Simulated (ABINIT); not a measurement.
Two runs on SnS2 (Berndtite-2T).

The database entry behind the starting cell differs from later determinations by our own check (c about 0.5 % short), so it need not match the best structure at ambient conditions.

The structure is trigonal, space group P-3m1 (No. 164). Conventional cell: a = 3.639 Å, b = 3.639 Å, c = 5.868 Å, α = 90.00°, β = 90.00°, γ = 120.00°. Nearest to Sn lie 6 S at 2.56 Å. Nearest to S lie 3 Sn at 2.56 Å. Farther neighbours and most contacts between anions are not listed.

```xyz
3
Lattice="3.6390 0.0000 0.0000 -1.8195 3.1515 0.0000 0.0000 0.0000 5.8680" Properties=species:S:1:pos:R:3 pbc="T T T"
Sn    0.0000    0.0000    0.0000
S     0.0000    2.1010    1.4670
S     1.8195    1.0505    4.4010
```

The cell and positions come from the Crystallography Open Database and are kept as given unless a step says otherwise.

The first (ABINIT, G0W0 on PBEsol, norm-conserving files, 3×3×2 mesh, 98 bands, screening to 130.6 eV, Godby-Needs plasmon pole) moved the gap on the mesh from 1.82 eV to 2.80 eV.

**Question.** What gap does the second give (ABINIT, evGW on PBEsol, norm-conserving files, 3×3×2 mesh, 98 bands, screening to 130.6 eV, Godby-Needs plasmon pole, carried to self-consistency)?

3.08 eV, that is +0.28 eV from the first. Updating W too weakens the screening and widens the gap further.

A denser mesh or path gives a starting gap of 1.32 eV: the GW mesh misses a band edge, so its gaps are not the fundamental one.

The 3×3×2 mesh is coarse for this cell, which bears on the long-range parts of exchange and screening.

Wall times in the study that this comes from, which may hold more runs than are used here (ABINIT, PBEsol, SnS2, 3 atoms, cutoff 38 Ha), all on 8 MPI ranks of Arm Neoverse V1, shared host:

| run | k-mesh | bands | screening cutoff | frequencies | runs | wall time |
| --- | --- | --- | --- | --- | --- | --- |
| SCF | 6×6×4 | – | – | – | 1 | 16 s |
| states at fixed density | 3×3×2 | 106 | – | – | 1 | 17 s |
| screening | 3×3×2 | 98 | 4.8 Ha | plasmon pole | 1 | 12 s |
| G0W0 self-energy | 3×3×2 | 98 | 4.8 Ha | plasmon pole | 1 | 6 s |
| screening, one cycle | 3×3×2 | 98 | 4.8 Ha | plasmon pole | 4 | 6 to 8.3 s each |
| evGW self-energy, one cycle | 3×3×2 | 98 | 4.8 Ha | plasmon pole | 2 | 25 s each |

Each time is that of one step. Some steps read the files of earlier runs, which need not all be listed here.

[Paths, hosts, dates, memory and timing lines, banners, echoed tables and standing remarks are left out of the program output.]

[Logs are printed without paths, hosts, clocks, repeated set-up lines and the standing remarks that a program may print on its own settings, such as how far it seeks lower states.]

[Runs of the session that timed out or met a known fault of the program may be left out.]

[Hosts, paths, dates, database ids (printed as entryN), source tags and the programs' standing remarks are cut or masked in the printed files.]

[G0W0 gaps are taken among the corrected bands and points alone; a level outside them can change the order at an edge.]

[Where the unnamed code stands beside ABINIT at settings called matched, ABINIT's density can come from a denser mesh and the files from another edition; pairs whose starting gaps differed by over 0.03 eV were left out, so agreement reads better than it is.]
